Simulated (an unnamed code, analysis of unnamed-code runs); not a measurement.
# Al_i (6-fold void) in AlH3 (R-3c), charge +3, part 2 of 2

Wanted: the geometry of Al_i (6-fold void) at charge +3 in AlH3 (R-3c), and the states that it brings. We take a cell of 64 host atoms with 1 Al put in.

unnamed code; plane-wave PAW DFT, r2SCAN; relaxation and single points of a defect supercell at fixed charge in a uniform background.

So far: The starting structure; Relaxing the atoms, r2SCAN.

## 3. Levels and charges at this geometry

Level of this step: plane-wave PAW DFT, r2SCAN; single point of a charged defect supercell on the structure relaxed with r2SCAN; PAW set soft_1 (unnamed code).

Defect states can disperse in a cell of this size, so the energy is taken again at a 2×2×2 shifted mesh, on the relaxed structure. This run also reports how far each state near the gap is spread.

The sampling is now a 2×2×2 shifted mesh.

The input, qp3.point/input.yaml:

```yaml
crystal:
  checkpoint: "../qp3.relax_smeared.run"
  host: checkpoint
total_charge: 3
basis:
  ecutwfc: 500
  xc_grid: 2
hamiltonian:
  xc: r2scan
  pseudopotentials: { kind: paw, paw: { folder: soft_1 } }
kpoints:
  mp_grid: { grid: [2, 2, 2], shift: [0.5, 0.5, 0.5] }
scf:
  occupations: { method: fermi_dirac, width: 0.01 }
  max_iter: 60
output:
  forces: true
  eigenvalues: true
  charged_corrections:
    epsilon: [5.03, 5.03, 5.22]
    static_epsilon: [11.55, 11.55, 14.49]
    defect_position: [0.090567, 0.090567, 0.090567]
  eigenstates: { localisation: true }
  populations: true
  band_densities: [{ bands: [v1, v1] }, { bands: [c1, c1] }]
  write_density: true
  write_potential: true
  volumetric_format: npy
  elf: true
checkpoint:
  read: "../qp3.relax_smeared.run"
  write: "../qp3.point.run"
  compress: false
  write_wavefunctions: false
  write_every: 100000
```

Run with:

```
$ dft run input.yaml --threads 4 --pin off --max-ram 7536MiB --backend cpu --events-out ev --progress --plain --runs-dir out
```

Numbers of over 12 decimals in the logs are rounded to 6 here.

What it wrote:

```text
[...]
crystal.checkpoint: the structure is that of <dir>, a `relax` run, at its step 6: its result, under r2scan at a charge of 3 e; 65 atoms read, 0 with a starting moment; crystal.structure_sha256 for this input is
[...]
Crystal: 65 atoms, lattice volume = 533.133 Å³
Basis set: ecut = 500 eV, 13517 PW (Γ), exchange–correlation on 144×144×144 points (8 copies of the dense FFT grid, shifted against one another)
Bands: 113, of which v1, the nominal top of the filled ones, is band 48 counted from 1 (47 counted from 0)
Symmetry: 1 space group operations
[...]
k-points: 4 of 8 (time reversal used)
[...]
SCF iter   5: F=-9966.752570 eV  HF=-9966.752570 eV  |F-HF|=1.82e-8  |Δ(HF+E_count)|=   5.08e-7  Δρ=1.94e-6  dr2=1.81e-8  dr2_τ=5.13e-10  ethr=1.04e-10  ⟨swp⟩=16.8  Hψ=3199  notcnv=0
SCF 1 converged in 5 iterations: F = -9966.752570 eV  dr2 = 1.81e-8
[...]
SCF converged after 5 iterations
Free energy (F): -9966.752570 eV
[...]
Internal energy: -9966.752570 eV  (E = F + TS)
E sigma→0 (E₀):  -9966.752570 eV
Fermi energy:    2.915919 eV
[...]
--- Forces (eV/Å), atoms counted from 1 ---
  atom   1  Al     0.00001028    -0.00079923    -0.00636124
  atom   2  Al    -0.00041558     0.00056683     0.07522359
  [... 12 atoms left out ...]
  atom  15  H      0.06193849     0.06960196     0.02033469
  atom  16  H      0.07773958     0.02570293    -0.01607291
  atom  17  Al    -0.03094965     0.02905785    -0.00471296
  [... 1 atom left out ...]
  atom  19  H     -0.01574720    -0.07952289    -0.01608434
  [... 2 atoms left out ...]
  atom  22  H      0.02857222    -0.08860091     0.02023885
  [... 10 atoms left out ...]
  atom  33  Al     0.04070039     0.01255585    -0.00532726
  [... 2 atoms left out ...]
  atom  36  H     -0.06193566     0.05312523    -0.01657594
  atom  37  H     -0.09065649     0.01827033     0.01979233
  [... 27 atoms left out ...]
  atom  65  Al    -0.00031710     0.00030783    -0.13083677
  max |Σ_I F_I| component: 4.64e-5 eV/Å
[...]
F Makov-Payne    = n/a  (the rows are of the electrons' constant alone; dft place-levels tells what screens the charge)
[...]
--- Band table (eV) ---
[...]
[... further k-points left out ...]
--- Löwdin populations: 65 sites ---
  site symbol       q [e]
     0     Al      2.1406
     1     Al      2.0723
  [... 12 atoms left out ...]
    14      H      1.2196
    15      H      1.1867
    16     Al      2.1115
  [... 1 atom left out ...]
    18      H      1.1867
  [... 2 atoms left out ...]
    21      H      1.2195
  [... 10 atoms left out ...]
    32     Al      2.1114
  [... 2 atoms left out ...]
    35      H      1.1867
    36      H      1.2196
  [... 27 atoms left out ...]
    64     Al      2.2343
  spilling = 0.009608 (of n_electrons = 96.000000)
--- Band densities, each state counted as filled ---
  window                                       electrons  max residual (eV)  cut levels
  bands: [v1, v1]                               2.000000             1.8e-9           0
  bands: [c1, c1]                               2.000000             3.6e-4           0
```

Wall time 27 s (4 threads of Arm Neoverse V1, shared host); peak memory 1.9 GiB; 96 s of CPU time.

Under r2SCAN at a 2×2×2 shifted mesh the largest force component on this structure is 0.13 eV/Å, so it isn't at rest in these settings.

States next to the filling edge at the first k-point, on the run's own zero (eigenstates.tsv). The participation number counts the atoms that a state is spread over, of 65; bands count from 0.

```csv
spin,band,energy (eV),occupation,participation,largest share on,share
both,42,0.596,2.00,34.5,H27,0.06
both,43,0.660,2.00,35.4,H60,0.05
both,44,0.701,2.00,36.6,H43,0.05
both,45,0.705,2.00,26.0,H55,0.07
both,46,1.181,2.00,34.2,H5,0.05
both,47,1.187,2.00,34.1,H60,0.06
both,48,4.625,0.00,42.5,Al2,0.05
both,49,5.251,0.00,44.9,Al65,0.06
both,50,5.531,0.00,57.2,H22,0.03
both,51,5.675,0.00,57.9,H14,0.03
both,52,5.812,0.00,53.0,Al65,0.04
```

Under r2SCAN at the first k-point of a 2×2×2 shifted mesh, the highest filled state is spread over 34 of 65 atoms, and the lowest empty one, 3.44 eV above it, is spread over 43 of 65 atoms.

Löwdin populations of the atoms near the centre, and their excess over far atoms of the same element, which can also hold differences between inequivalent host sites (the log counts sites from 0):

| atom | distance from the centre (Å) | electrons | excess |
| --- | --- | --- | --- |
| Al65 | 0.10 | 2.234 | 0.095 |
| H36 | 1.71 | 1.187 | -0.043 |
| H19 | 1.72 | 1.187 | -0.043 |
| H16 | 1.72 | 1.187 | -0.044 |
| H22 | 1.73 | 1.220 | -0.011 |
| H37 | 1.73 | 1.220 | -0.011 |
| H15 | 1.73 | 1.220 | -0.011 |
| Al2 | 2.47 | 2.072 | -0.067 |

Smooth density of the highest filled band in the ac plane at fractional y = 0.091, through the centre, with atoms of H and Al within 0.45 Å of it.

Ten steps, logarithmic in the rise over the least value, from '_' (0.000 Å⁻³) to '@' (0.072 Å⁻³), each cell a mean:
```
::::::::....--==++--....::--====--....::++++==::....
::----::..__..--==--::....--======::....--====--....
..::::::::____..::::..__....::--==--..__..::--::..__
__..................____........::::..____......____
__________....::--::......::::::______....::..______
__....______::--====--....::----::..__..--==--::____
__......____..--++**++--::::::--::::..::--++++==..__
____....______::++****==::....::::::::::--==++++--..
____..........__::==++==::......::::::::::--====--..
____....::----::....----::..__....::::----::::::::..
::::....::==++++++--........____..::--====----....::
====--..::==**####**==......____..::--++**++==::..--
****++--::--**%%@@%%**--........__..--++####**==..--
++****++--::++##@@@@##++::::::::..__::==**####++::::
--++**++==..::++**##**==::..::--::____::==++++++--..
..--==++==::..--==++==--....::--::..____..------::..
____..::::::--==++==--..__..::::::::..____..........
________..::==**##**++::__..::::::::....::::::..____
__....____..==**%%@@##++::..::::::::....::======::..
..__....__..--++%%@@@@##==::::::::......::==++**==::
..__________..--**%%%%##++--..........__..::==++==--
..________..__..--++##**++--................::------
..______..::::..__::======::..______..::::..........
..........::--==--........::::::..__..--====::..__..
```
Columns run along a (9.4 Å), rows up along c (9.4 Å). Atoms in or near the plane, at fractional coordinates: H at (0.37, 0.19), H at (0.31, 0.44), H at (0.37, 0.70), H at (0.30, 0.95), H at (0.89, 0.18), H at (0.81, 0.44), H at (0.87, 0.71), H at (0.79, 0.95), Al at (0.10, 0.09).

Smooth density of the lowest empty band in the ac plane at fractional y = 0.091, through the centre, with atoms of H and Al within 0.45 Å of it.

Values in units of 1e-2 Å⁻³, 13 rows by 16 columns, each cell a mean:
```
4.3 1.7 0.2 0.6 0.4 0.8 1.8 1.7 0.9 0.3 0.1 0.3 0.5 0.4 1.1 3.1
2.0 1.4 0.2 0.5 0.8 0.3 0.3 0.9 1.0 0.5 0.1 0.3 0.6 0.5 0.2 0.8
0.3 0.4 0.1 0.2 0.6 0.7 0.3 0.1 0.3 0.2 0.1 0.1 0.4 0.6 0.3 0.1
0.1 0.1 0.1 0.0 0.1 0.4 0.3 0.1 0.0 0.1 0.1 0.0 0.1 0.4 0.4 0.1
0.0 0.0 0.0 0.1 0.2 0.4 0.5 0.2 0.0 0.0 0.0 0.1 0.2 0.3 0.3 0.1
0.1 0.0 0.0 0.1 0.3 0.8 1.1 0.7 0.2 0.0 0.0 0.1 0.4 1.0 1.1 0.5
0.7 0.1 0.1 0.1 0.3 0.9 1.2 1.1 0.6 0.1 0.1 0.2 0.3 1.2 2.0 1.3
1.7 0.6 0.1 0.4 0.4 0.4 0.6 0.9 0.8 0.3 0.1 0.5 0.7 0.4 1.1 2.0
1.3 0.9 0.2 0.4 1.0 0.8 0.2 0.2 0.4 0.3 0.1 0.7 1.7 1.5 0.4 0.5
0.4 0.7 0.3 0.1 0.8 1.3 0.7 0.1 0.1 0.1 0.1 0.3 1.2 2.4 1.8 0.5
0.4 0.4 0.6 0.3 0.2 0.6 0.7 0.2 0.1 0.0 0.0 0.0 0.2 0.8 1.2 0.8
0.4 0.1 0.3 0.6 0.6 0.6 0.4 0.2 0.0 0.0 0.0 0.0 0.2 0.6 1.0 0.9
2.8 0.7 0.2 0.4 0.7 1.5 1.7 0.9 0.3 0.0 0.1 0.2 0.2 0.9 2.5 4.0
```
Columns run along a (9.4 Å), rows up along c (9.4 Å). Atoms in or near the plane, at fractional coordinates: H at (0.37, 0.19), H at (0.31, 0.44), H at (0.37, 0.70), H at (0.30, 0.95), H at (0.89, 0.18), H at (0.81, 0.44), H at (0.87, 0.71), H at (0.79, 0.95), Al at (0.10, 0.09).

Valence density in the ac plane at fractional y = 0.091, through the centre, with atoms of H and Al within 0.45 Å of it. It is the smooth field of the valence electrons, not physical close to the nuclei.

Ten even steps from '_' (0.0 e/Å³) to '@' (1.2 e/Å³), each cell a mean:
```
::::::::....--**##==........::..______::**%%++::....
..::::::......--++==::......::::..____..--**++--....
....::....____....::..____....::::..____..::::::....
____....____________________........______........__
______________....______________________......______
______________::--::..__________________::----..____
______________::++##--..________________::**%%==..__
______________..==@@##::________________..==%%**::__
________________..==++--..________________..--==--..
__________________..::::..__________________..::::..
______________............______________............
....________..----::..........________..----::..____
..::..______..++%%++::..........______..==##==::....
..::::..____..--##**--......::::..____..--****--....
....::::..____..::--::........::....____..::--::....
__........______........______....________........__
______________......______________________....______
__..__________..::::..__________________..::::..____
......________::==++--..________________..--++==::..
..__....______..==%%**::__________________::##%%==::
..______________..==++--..________________..--**++--
..________....____..::::..__________________..::--::
....______::::::..........____________..............
::::......::==++--............________::==--::......
```
Columns run along a (9.4 Å), rows up along c (9.4 Å). Atoms in or near the plane, at fractional coordinates: H at (0.37, 0.19), H at (0.31, 0.44), H at (0.37, 0.70), H at (0.30, 0.95), H at (0.89, 0.18), H at (0.81, 0.44), H at (0.87, 0.71), H at (0.79, 0.95), Al at (0.10, 0.09).

From the caveats of place-levels on the r2SCAN run of this state at a 2×2×2 shifted mesh, each cut to its opening words:

- charge +3: it parts from the run at its places by a charge that spreads by about 2.2 Å along one vector (1.3 Å or more is wide), by its potential at epsilon [5.03, 5.03, [...]
- charge +3: its alignment with the host at atomic sites is doubtful: the mean over the far sites moves by -0.0504 eV from their farther parts to their nearer, more than [...]
- charge +3: its alignment with the host at atomic sites is doubtful: the bonds of the host's hydrogens, which are not read, differ in the charged cell from the host's by [...]
- charge +3: its sublattices stand up to 0.0415 Å off the host's, which by the two runs' forces adds about +0.10 eV to its energy against the host's, and moves the band [...]

## 4. Results

```yaml
charge: +3
total_moment: none, the run has no spin polarisation
energy_gained_in_the_first_finished_relaxation_of_this_state_as_set_up: 5.42 eV, from the start as set up
largest_displacement_from_the_places_given_at_the_start: 0.35 Å
neighbours_of_al65: H 1.69, H 1.69, H 1.69, H 1.78, H 1.78, H 1.78 Å
highest_filled_state_at_the_first_k_point: spread over 34 of 65 atoms
lowest_empty_state_at_the_first_k_point: 3.44 eV above it, spread over 43 of 65 atoms
```

**Reading.** At charge +3 the cell relaxes by 5.42 eV from its start (a figure that depends in part on that start) in its first finished relaxation; after the last one (r2SCAN) atoms stand up to 0.35 Å from the places given at the start; at the first k-point the highest filled state is spread over 34 of 65 atoms and the lowest empty one lies 3.44 eV above it. place-levels (r2SCAN) holds charge +3 at 0 μB, and puts (+3/+2) at 2.80 eV above the valence top, with a gap of 3.05 eV. The energy fell by 5.418 eV from the randomly displaced start; against the sites as typed, Al2 ends farthest off, by 0.35 Å, once the mean shift is taken out. Against a neutral run at the same places, place-levels reads the difference in charge as wide (2.21 Å where it is widest against the cell, wide from 1.26 Å); the carrier so read can be that of either run. Keep in mind: the images are only 8.9 Å apart; r2SCAN makes the gap too small and tends to spread out bound carriers; force components of up to 0.13 eV/Å remain in a run at the final settings.

[Logs are printed without paths, hosts, clocks, repeated set-up lines and the standing remarks that a program may print on its own settings, such as how far it seeks lower states.]

[Hosts, paths, dates, database ids (printed as entryN), source tags and the programs' standing remarks are cut or masked in the printed files.]

[A defect's name tells the site on which it was built; relaxed atoms can leave that site.]

[For some hosts the program warned that the k-mesh of the response run may be too coarse for force constants and the static dielectric constant; such warnings are not shown here.]
